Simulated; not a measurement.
System: CdGa2Se4 (I-4).

The structure is tetragonal, space group I-4 (No. 82). Conventional cell: a = 5.743 Å, b = 5.743 Å, c = 10.730 Å, α = 90.00°, β = 90.00°, γ = 90.00°. Cd has 4 Se at 2.62 Å nearest. Nearest to Ga lie 4 Se at 2.41 Å. Nearest to Se lie 2 Ga at 2.41 Å and 1 Cd at 2.62 Å. Farther neighbours and most contacts between anions are not listed.

```
Cd Ga Se
1.0
    -2.87150    2.87150    5.36500
     2.87150   -2.87150    5.36500
     2.87150    2.87150   -5.36500
Cd Ga Se
1 2 4
Direct
  0.00000 0.00000 0.00000
  0.75000 0.25000 0.50000
  0.50000 0.50000 0.00000
  0.39682 0.41272 0.53212
  0.58728 0.11940 0.98410
  0.88060 0.86470 0.46788
  0.13530 0.60318 0.01590
```

Geometry: measured cell, ions relaxed with LDA. The runs that relaxed it are not among those shown.

Gaps computed with an electronic-structure code without a self-energy: LDA 1.29 eV.

Q: Estimate the G0W0@LDA gap with 4×4×4 mesh, 970 empty bands, screening to 180 eV, PAW set soft_1 files.

About 2.35 eV: on its mesh the run moves the gap from 1.29 eV by +1.07 eV. Bands and cutoff are finite, so the gap is not at the basis limit. The miss can reach some tenths of an eV and take either sign; the mesh is an error of its own. The many-body steps are scalar-relativistic: spin-orbit coupling is not in them.

Measured cost of the runs behind these results (LDA, CdGa2Se4, 7 atoms, cutoff 420 eV), all on 1 × NVIDIA GB200 (shared by up to 2 runs) with 24 threads of Arm Neoverse V2, shared host:

| run | k-mesh | empty bands | screening cutoff | frequencies | wall time |
| --- | --- | --- | --- | --- | --- |
| SCF and bands | 6×6×6 | – | – | – | 1.8 s |
| G0W0 | 4×4×4 | 970 | 180 eV | contour deformation | 1.9 min |

[Paths, hosts, dates, memory and timing lines, banners, echoed tables and standing remarks are left out of the program output.]

[Logs are printed without paths, hosts, clocks, repeated set-up lines and the standing remarks that a program may print on its own settings, such as how far it seeks lower states.]

[Runs of the session that timed out or met a known fault of the program may be left out.]

[Cells called generated may have been cut or substituted from an entry of the Crystallography Open Database or the Materials Project.]

[Hosts, paths, dates, database ids (printed as entryN), source tags and the programs' standing remarks are cut or masked in the printed files.]
